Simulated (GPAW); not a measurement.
# Angle-resolved view of monolayer T-PtSe2, part 2 of 3

Wanted: the bands by layer, the work function or ionisation potential, and valence spectra of monolayer T-PtSe2. Spin–orbit coupling is left out of the bands unless a step names it.

What experiments report for this system:
- Band energy, conduction band minimum above the Fermi level, 1 ML: 0.24 eV (scanning tunnelling spectroscopy; MBE-grown monolayer islands on bilayer graphene; relative to Fermi level, set by substrate work function and charge transfer from graphene; average over islands). “Atomic-layer controlled THz Spintronic emission from Epitaxially grown Two dimensional PtSe2/ferromagnet heterostructures”, 2023, arxiv:2305.06895.
- Band energy, valence band maximum of the first layer, energy below the Fermi level: 1.47 eV (scanning tunnelling spectroscopy; MBE-grown first layer on HOPG; 77 K; Relative to the Fermi level, which depends on substrate and doping; not an intrinsic band energy). “Precise Layer-Dependent Electronic Structure of MBE-Grown PtSe2”, 2021, arxiv:2105.03334.
- Work function, average local work function of 1T domains: 4.94 eV (STM I(z) spectroscopy; 1T domains in patterned 1H/1T monolayer on Pt(111); Local work function from STM I(z) spectra, averaged over 1T domains of a patterned 1H/1T film on Pt(111), not a free-standing monolayer.). “Intrinsically patterned two-dimensional materials for selective adsorption of molecules and nanoclusters”, 2020, arxiv:2004.02433.

GPAW 26.7.0; DFT, PBEsol, PAW datasets of GPAW, plane waves, scalar-relativistic.

So far: Set-up; The crystal that the slab is cut from.

## 3. Relaxation

System of this step: PtSe2. The cell holds 3 atoms: 2 Se and 1 Pt. Cell: a = 3.724 Å, b = 3.724 Å, c = 17.531 Å, α = 90.0°, β = 90.0°, γ = 120.0°. It derives from PtSe2. How the cell was made: sheets cut from a layered crystal; 1 sheet. Regions: L1, 1 atom (1 Se); L2, 1 atom (1 Pt); L3, 1 atom (1 Se). Vacuum lies along c.

Levels and vacuum steps follow bond lengths, so the atoms are relaxed first.

run.py reads:

```python
import json
import numpy as np
from ase import Atoms
from ase.parallel import paropen
from gpaw import GPAW, PW, FermiDirac, Mixer, MixerDif, setup_paths
from ase.constraints import FixAtoms
from ase.optimize import BFGS

setup_paths.insert(0, '.')
atoms = Atoms(['Se', 'Pt', 'Se'],
              cell=[[3.724, 0.0, 0.0], [-1.862, 3.225079, 0.0], [0.0, 0.0, 17.531]],
              scaled_positions=[[0.333333, 0.666667, 0.572186], [0.0, 0.0, 0.5], [0.666667, 0.333333, 0.427814]],
              pbc=(True, True, True))
params = dict(mode=PW(420),
              xc='PBEsol',
              kpts={'size': (6, 6, 1), 'gamma': True},
              occupations=FermiDirac(0.02),
              nbands=-8,
              maxiter=200,
              txt='gs.txt',
              mixer=Mixer(0.05, 8, 80))
atoms.calc = calc = GPAW(**params)
opt = BFGS(atoms, trajectory='relax.traj', logfile='relax.log')
done = opt.run(fmax=0.03, steps=45)
atoms.get_potential_energy()
ef = calc.get_fermi_level()
nk, ns = len(calc.get_ibz_k_points()), calc.get_number_of_spins()
out = dict(free=atoms.get_potential_energy(force_consistent=True), ef=ef, nel=calc.get_number_of_electrons(), cell=atoms.cell[:], frac=atoms.get_scaled_positions(wrap=False),
           eig=[[calc.get_eigenvalues(k, s) for k in range(nk)] for s in range(ns)], forces=atoms.get_forces(apply_constraint=False), done=bool(done))
out['v'] = calc.get_electrostatic_potential().mean(axis=(0, 1))
with paropen('out.json', 'w') as f:
    json.dump(out, f, default=lambda a: a.tolist())
```

Launch:

```sh
gpaw-setup -f PBEsol Se > setup.log
gpaw-setup -f PBEsol Pt > setup.log
OMP_NUM_THREADS=1 mpirun -n 4 gpaw python run.py > run.log
```

Numbers of over 12 decimals in the logs are rounded to 6 here.

The program printed:

```text
__  _  _
 | _ |_)|_||  |
 |__||  | ||/\| - 26.7.0

units:  Angstrom and eV
cores:  4
OpenMP: True

Versions:

Paths:

Git-hashes:

OMP_NUM_THREADS: 1

Environment variables:
  GPAW_CPUPY:          False
  GPAW_DEBUG:          False
  GPAW_MPI_BACKEND:    cgpaw
  GPAW_MPI_OPTIONS:    None
  GPAW_NO_C_EXTENSION: False
  GPAW_NO_GPU_MPI:     False
  GPAW_TRACE:          False
  GPAW_USE_GPUS:       False

Input parameters:
  mode=PW(ecut=420.0),
  kpts=MonkhorstPack(size=(6, 6, 1), gamma=True),
  maxiter=200,
  mixer=Pulay(name='pulay', nmaxold=8, beta=0.05, weight=80, sigma=0.015, g_ss=None),
  nbands=-8,
  occupations=Occupations(name='fermi-dirac', width=0.02, fixmagmom=False),
  xc=XC(name='PBEsol')

Diagonalizing LCAO Hamiltonian
Converting LCAO to pw mode

        Se

       Pt
            Se

Atoms  # Å, Bohr magnetons
|   | symbol |         x |        y |         z |    initial magnetic moments |
|---|--------|-----------|----------|-----------|-----------------------------|
| 0 |     Se | -0.000002 | 2.150054 | 10.030993 | ( 0.0000,  0.0000,  0.0000) |
| 1 |     Pt |  0.000000 | 0.000000 |  8.765500 | ( 0.0000,  0.0000,  0.0000) |
| 2 |     Se |  1.862002 | 1.075025 |  7.500007 | ( 0.0000,  0.0000,  0.0000) |

Unit cell  # Å
| periodic |         x |        y |         z |   lengths |     angles |
|----------|-----------|----------|-----------|-----------|------------|
|      yes |  3.724000 | 0.000000 |  0.000000 |  3.724000 |  90.000000 |
|      yes | -1.862000 | 3.225079 |  0.000000 |  3.724000 |  90.000000 |
|      yes |  0.000000 | 0.000000 | 17.531000 | 17.531000 | 119.999997 |

Number of symmetries: 2
Symmetry operations  # r_c * U_cc + t_c -> r_c
|   | kind |            matrix            |
|---|------|------------------------------|
| 0 |  E   |  1, 0, 0,  0, 1, 0,  0, 0, 1 |
| 1 |  i   | -1, 0, 0,  0,-1, 0,  0, 0,-1 |

BZ-sampling:
  Number of BZ points: 36
  Number of IBZ points: 20

  Monkhorst-Pack size: [6, 6, 1]
  Monkhorst-Pack shift: [0.083333, 0.083333, 0.0]

K-points  # in reciprocal-cell coordinates
|     |                                coordinates |     weight |
|-----|--------------------------------------------|------------|
|   0 | (  0.00000000,   0.00000000,   0.00000000) | 0.02777778 |
|   1 | (  0.00000000,   0.16666667,   0.00000000) | 0.05555556 |
|   2 | (  0.00000000,   0.33333333,   0.00000000) | 0.05555556 |
|   3 | (  0.00000000,   0.50000000,   0.00000000) | 0.02777778 |
|   4 | (  0.16666667,  -0.33333333,   0.00000000) | 0.05555556 |
|   5 | (  0.16666667,  -0.16666667,   0.00000000) | 0.05555556 |
|   6 | (  0.16666667,   0.00000000,   0.00000000) | 0.05555556 |
|   7 | (  0.16666667,   0.16666667,   0.00000000) | 0.05555556 |
|   8 | (  0.16666667,   0.33333333,   0.00000000) | 0.05555556 |
|   9 | (  0.16666667,   0.50000000,   0.00000000) | 0.05555556 |
| ... |                                            |            |
|  19 | (  0.50000000,   0.50000000,   0.00000000) | 0.02777778 |

Plane wave coefficients: 4129
Cutoff: 420.0 eV

Spin-components: 1 (collinear spins)
Bands:           22
Projectors:      16
Spin-degeneracy: 2
Datatype:        complex128

  Storage: CPU
  Wave functions: 29_054_080 bytes (7_263_520 per core)
  Projectors: 30_374_720 bytes (7_593_680 per core)

Parallelization:
  kpt:    4
  domain: 1
  band:   1

Density:
  Valence electrons: 28.0
  Components: 1
  Grid points: [18 18 84]
  Charge: 0.0  # |e|

Potential:
  Grid points: [18 18 84]

species:
  Se:
    name:    Selenium
    Z:       34.0
    valence: 6
    core:    28
    charge:  0.0  # [|e|]
    compensation charges:
      type: gauss
      rc: 0.27  # [Å]
      lmax: 2
    cutoffs:
      filter: 1.77  # [Å]
      core: 2.67  # [Å]
    projectors
    | kind |    occ | energy [eV] | rcut [Å] |
    |------|--------|-------------|----------|
    |   4s |  2.000 |     -17.281 |    0.847 |
    |   4p |  4.000 |      -6.511 |    1.005 |
    |    s |        |       9.930 |    0.847 |
    |    p |        |      20.700 |    1.005 |
    |    d |        |       0.000 |    0.847 |

    Using partial waves for Se as LCAO basis

  Pt:
    name:    Platinum
    Z:       78.0
    valence: 16
    core:    62
    charge:  0.0  # [|e|]
    compensation charges:
      type: gauss
      rc: 0.41  # [Å]
      lmax: 2
    cutoffs:
      filter: 2.26  # [Å]
      core: 2.26  # [Å]
    projectors
    | kind |    occ | energy [eV] | rcut [Å] |
    |------|--------|-------------|----------|
    |   6s |  1.000 |      -5.666 |    1.307 |
    |   5p |  6.000 |     -56.073 |    1.371 |
    |   6p |  0.000 |      -0.783 |    1.371 |
    |   5d |  9.000 |      -6.179 |    1.307 |
    |    s |        |      21.545 |    1.307 |
    |    d |        |      21.032 |    1.307 |

    Using partial waves for Pt as LCAO basis

Reference energy: -632352.254211  # eV

eigensolver:
  PPCG
  Converge bands: occupied
  niter=2

density mixing:
  Pulay-Mixer
  Linear mixing parameters: 0.05
  Old densities: 8
  Fourier metric: weight=80, sigma=0.015

occupation numbers:
  Fermi-Dirac:
    width: 0.0200  # eV

poisson solver:
  ecut: 3360.0  # eV

xc functional:
  name: PBEsol with 2 nearest neighbor stencil

Initialization done in: 2.302 s

convergence criteria:
- Maximum [total energy] change in last 3 cyles: 0.0005 eV / valence electron
- Maximum integral of absolute [dens]ity change: 0.0001 electrons / valence electron
- Maximum integral of absolute [eigenst]ate change: 4e-08 eV^2 / valence electron
maximum number of iterations: 200

SCF iterations
|iter     |     time |      energy | eigst |  dens |
|---------|----------|-------------|-------|-------|
|iter:   1|       0s |  -17.042184 | +0.16 |       |
|iter:   2|       1s |  -16.678507 | -1.53 | -1.10 |
|iter:   3|       2s |  -16.130455 | -1.21 | -1.17 |
|iter:   4|       3s |  -16.048287 | -2.47 | -1.43 |
|iter:   5|       4s |  -16.024960 | -3.11 | -1.66 |
|iter:   6|       4s |  -16.013123 | -3.00 | -1.96 |
|iter:   7|       5s |  -16.012816c| -3.69 | -2.61 |
|iter:   8|       6s |  -16.012743c| -4.26 | -2.76 |
|iter:   9|       7s |  -16.012727c| -4.79 | -3.27 |
|iter:  10|       8s |  -16.012750c| -5.33 | -3.52 |
|iter:  11|       9s |  -16.012757c| -5.56 | -3.79 |
|iter:  12|      10s |  -16.012757c| -6.32 | -4.51c|
|iter:  13|      10s |  -16.012758c| -6.33 | -4.49c|
|iter:  14|      11s |  -16.012759c| -6.82 | -5.08c|
|iter:  15|      12s |  -16.012758c| -7.50c| -5.06c|

Converged in 15 steps
SCF loop duration: 12.676 s (0.845 s/step)
Energy contributions relative to reference atoms: (reference = -632352.254211)

[...]
Initialization done in: 0.257 s

convergence criteria:
- Maximum [total energy] change in last 3 cyles: 0.0005 eV / valence electron
- Maximum integral of absolute [dens]ity change: 0.0001 electrons / valence electron
- Maximum integral of absolute [eigenst]ate change: 4e-08 eV^2 / valence electron
maximum number of iterations: 200

SCF iterations
|iter     |     time |      energy | eigst |  dens |
|---------|----------|-------------|-------|-------|
|iter:   1|      27s |  -16.016593c| -3.95 |       |
[...]
|iter:   7|      32s |  -16.015925c| -7.52c| -4.11c|

Converged in 7 steps
SCF loop duration: 5.770 s (0.824 s/step)
Energy contributions relative to reference atoms: (reference = -632352.254211)

Energy contributions:
  Kinetic:           0.626482
  Coulomb:          -3.261943
  Zero:             -0.625013
  External:          0.000000
  Xc:              -12.755450
  Entropy:           0.000000
  Spinorbit:         0.000000
  ----------------------------
  Free energy:     -16.015925
  Extrapolated:    -16.015925

dipole moment: (-6.433318, -11.142835, -0.001622)  # |e|*Ang

Fermi level: -1.131
Eigenvalues  # (at kpt = [0.000, 0.000, 0.000])
| band index |      eig [eV] | occ [0-2] |
|------------|---------------|-----------|
[...]
|        ... |               |           |
[...]
Gap: 1.658 eV
Transition (v -> c):
  (s=0, k=4, n=13, [0.17, -0.33, 0.00]) -> (s=0, k=6, n=14, [0.17, 0.00, 0.00])
Direct/indirect transitions are different
Direct gap: 1.770 eV
Transition at: (s=0, k=6, n=13, [0.17, 0.00, 0.00])

Forces  # eV/Ang
|        x |        y |        z |
|----------|----------|----------|
|  0.00000 | -0.00002 | -0.03176 |  # Se   0
|  0.00000 |  0.00000 |  0.00000 |  # Pt   1
| -0.00000 |  0.00002 |  0.03176 |  # Se   2

Force computation time: 0.087  # s

        Se

       Pt
            Se

Atoms  # Å, Bohr magnetons
|   | symbol |         x |        y |         z |    initial magnetic moments |
|---|--------|-----------|----------|-----------|-----------------------------|
| 0 |     Se | -0.000001 | 2.150048 | 10.042727 | ( 0.0000,  0.0000,  0.0000) |
| 1 |     Pt | -0.000000 | 0.000000 |  8.765500 | ( 0.0000,  0.0000,  0.0000) |
| 2 |     Se |  1.862001 | 1.075031 |  7.488273 | ( 0.0000,  0.0000,  0.0000) |

Unit cell  # Å
| periodic |         x |        y |         z |   lengths |     angles |
|----------|-----------|----------|-----------|-----------|------------|
|      yes |  3.724000 | 0.000000 |  0.000000 |  3.724000 |  90.000000 |
|      yes | -1.862000 | 3.225079 |  0.000000 |  3.724000 |  90.000000 |
|      yes |  0.000000 | 0.000000 | 17.531000 | 17.531000 | 119.999997 |

Initialization done in: 0.265 s

convergence criteria:
- Maximum [total energy] change in last 3 cyles: 0.0005 eV / valence electron
- Maximum integral of absolute [dens]ity change: 0.0001 electrons / valence electron
- Maximum integral of absolute [eigenst]ate change: 4e-08 eV^2 / valence electron
maximum number of iterations: 200

SCF iterations
|iter     |     time |      energy | eigst |  dens |
|---------|----------|-------------|-------|-------|
|iter:   1|      33s |  -16.016337c| -3.95 |       |
[...]
|iter:   4|      35s |  -16.015715c| -5.39 | -3.30 |
|iter:   5|      36s |  -16.015707c| -6.21 | -3.69 |
|iter:   6|      37s |  -16.015689c| -6.11 | -3.61 |
|iter:   7|      38s |  -16.015690c| -7.43c| -4.10c|

Converged in 7 steps
SCF loop duration: 5.927 s (0.847 s/step)
Energy contributions relative to reference atoms: (reference = -632352.254211)

Energy contributions:
  Kinetic:           1.335243
  Coulomb:          -3.857099
  Zero:             -0.625837
  External:          0.000000
  Xc:              -12.867997
  Entropy:          -0.000000
  Spinorbit:         0.000000
  ----------------------------
  Free energy:     -16.015690
  Extrapolated:    -16.015690

dipole moment: (-6.434027, -11.144062, -0.001841)  # |e|*Ang

Fermi level: -1.131
Eigenvalues  # (at kpt = [0.000, 0.000, 0.000])
| band index |      eig [eV] | occ [0-2] |
|------------|---------------|-----------|
[...]
|        ... |               |           |
[...]
Gap: 1.658 eV
Transition (v -> c):
  (s=0, k=4, n=13, [0.17, -0.33, 0.00]) -> (s=0, k=6, n=14, [0.17, 0.00, 0.00])
Direct/indirect transitions are different
Direct gap: 1.785 eV
Transition at: (s=0, k=6, n=13, [0.17, 0.00, 0.00])

Forces  # eV/Ang
|        x |        y |        z |
|----------|----------|----------|
|  0.00001 | -0.00003 |  0.03419 |  # Se   0
|  0.00000 |  0.00000 |  0.00000 |  # Pt   1
| -0.00001 |  0.00003 | -0.03419 |  # Se   2

Force computation time: 0.086  # s

        Se

       Pt
            Se

Atoms  # Å, Bohr magnetons
|   | symbol |         x |        y |         z |    initial magnetic moments |
|---|--------|-----------|----------|-----------|-----------------------------|
| 0 |     Se | -0.000000 | 2.150047 | 10.045609 | ( 0.0000,  0.0000,  0.0000) |
| 1 |     Pt |  0.000000 | 0.000000 |  8.765500 | ( 0.0000,  0.0000,  0.0000) |
| 2 |     Se |  1.862000 | 1.075032 |  7.485391 | ( 0.0000,  0.0000,  0.0000) |

Unit cell  # Å
| periodic |         x |        y |         z |   lengths |     angles |
|----------|-----------|----------|-----------|-----------|------------|
|      yes |  3.724000 | 0.000000 |  0.000000 |  3.724000 |  90.000000 |
|      yes | -1.862000 | 3.225079 |  0.000000 |  3.724000 |  90.000000 |
|      yes |  0.000000 | 0.000000 | 17.531000 | 17.531000 | 119.999997 |

Initialization done in: 0.261 s

convergence criteria:
- Maximum [total energy] change in last 3 cyles: 0.0005 eV / valence electron
- Maximum integral of absolute [dens]ity change: 0.0001 electrons / valence electron
- Maximum integral of absolute [eigenst]ate change: 4e-08 eV^2 / valence electron
maximum number of iterations: 200

SCF iterations
|iter     |     time |      energy | eigst |  dens |
|---------|----------|-------------|-------|-------|
|iter:   1|      39s |  -16.016133c| -4.42 |       |
|iter:   2|      40s |  -16.016068c| -6.05 | -3.17 |
|iter:   3|      41s |  -16.015947c| -5.34 | -3.26 |
|iter:   4|      41s |  -16.015910c| -5.92 | -3.57 |
|iter:   5|      42s |  -16.015908c| -6.58 | -3.98 |
|iter:   6|      43s |  -16.015903c| -6.47 | -3.85 |
|iter:   7|      44s |  -16.015903c| -8.13c| -4.35c|

Converged in 7 steps
SCF loop duration: 5.682 s (0.812 s/step)
Energy contributions relative to reference atoms: (reference = -632352.254211)

Energy contributions:
  Kinetic:           1.014953
  Coulomb:          -3.592106
  Zero:             -0.625159
  External:          0.000000
  Xc:              -12.813591
  Entropy:           0.000000
  Spinorbit:         0.000000
  ----------------------------
  Free energy:     -16.015903
  Extrapolated:    -16.015903

dipole moment: (-6.433385, -11.142951, 0.000913)  # |e|*Ang

Fermi level: -1.131
Eigenvalues  # (at kpt = [0.000, 0.000, 0.000])
| band index |      eig [eV] | occ [0-2] |
|------------|---------------|-----------|
[...]
|        ... |               |           |
[...]
|         14 |         1.005 |     0.000 |
|         15 |         1.005 |     0.000 |
|         16 |         2.601 |     0.000 |
|         17 |         3.218 |     0.000 |
|         18 |         3.663 |     0.000 |
|         19 |         3.731 |     0.000 |
|         20 |         5.094 |     0.000 |
|         21 |         5.683 |     0.000 |

Gap: 1.658 eV
Transition (v -> c):
  (s=0, k=4, n=13, [0.17, -0.33, 0.00]) -> (s=0, k=6, n=14, [0.17, 0.00, 0.00])
Direct/indirect transitions are different
Direct gap: 1.777 eV
Transition at: (s=0, k=6, n=13, [0.17, 0.00, 0.00])

Forces  # eV/Ang
|        x |        y |        z |
|----------|----------|----------|
|  0.00000 | -0.00002 |  0.02972 |  # Se   0
|  0.00000 |  0.00000 |  0.00000 |  # Pt   1
| -0.00000 |  0.00002 | -0.02972 |  # Se   2

Force computation time: 0.088  # s
```

The job ended after 49 s (4 MPI ranks of Intel Xeon Platinum 8259CL at 2.50GHz (Skylake/Cascade Lake), shared host; 3.3 min of CPU time).

The steps of the relaxation:

| step | energy less that of the first step (eV) | largest force (eV/Å) |
| --- | --- | --- |
| 1 | 0.0000 | 0.1953 |
| 2 | -0.0010 | 0.1711 |
| 3 | -0.0027 | 0.0616 |
| 4 | -0.0032 | 0.0318 |
| 5 | -0.0029 | 0.0342 |
| 6 | -0.0031 | 0.0297 |

The atoms that moved most (Å):

| atom | dx | dy | dz | length |
| --- | --- | --- | --- | --- |
| Se1 | 0.000 | 0.000 | 0.015 | 0.015 |
| Se3 | 0.000 | 0.000 | -0.015 | 0.015 |

The relaxed structure:

```xyz
3
Lattice="3.7240 0.0000 0.0000 -1.8620 3.2251 0.0000 0.0000 0.0000 17.5310" Properties=species:S:1:pos:R:3
Se    0.0000    2.1500   10.0456
Pt    0.0000    0.0000    8.7655
Se    1.8620    1.0750    7.4854
```

Numbers from this step:

```yaml
free_energy: -16.02 eV
fermi_energy: -1.131 eV
gap_on_the_k_mesh: 1.658 eV
ionisation_potential_upper_face: 5.764 eV
upper_vacuum_level_less_the_lowest_empty_level_kohn_sham_affinity: 4.106 eV
ionisation_potential_lower_face: 5.764 eV
```

The relaxation ends 1.0 meV an atom lower, with a reported largest force of 0.030 eV/Å.

[end of part 2 of 3]

[Logs are printed without paths, hosts, clocks, repeated set-up lines and the standing remarks that a program may print on its own settings, such as how far it seeks lower states.]

[Hosts, paths, dates, database ids (printed as entryN), source tags and the programs' standing remarks are cut or masked in the printed files.]

[Maps of the electrostatic potential energy from the unnamed code leave out the sawtooth potential of an applied field or a dipole correction, so their vacuum need not be flat; work functions include it.]
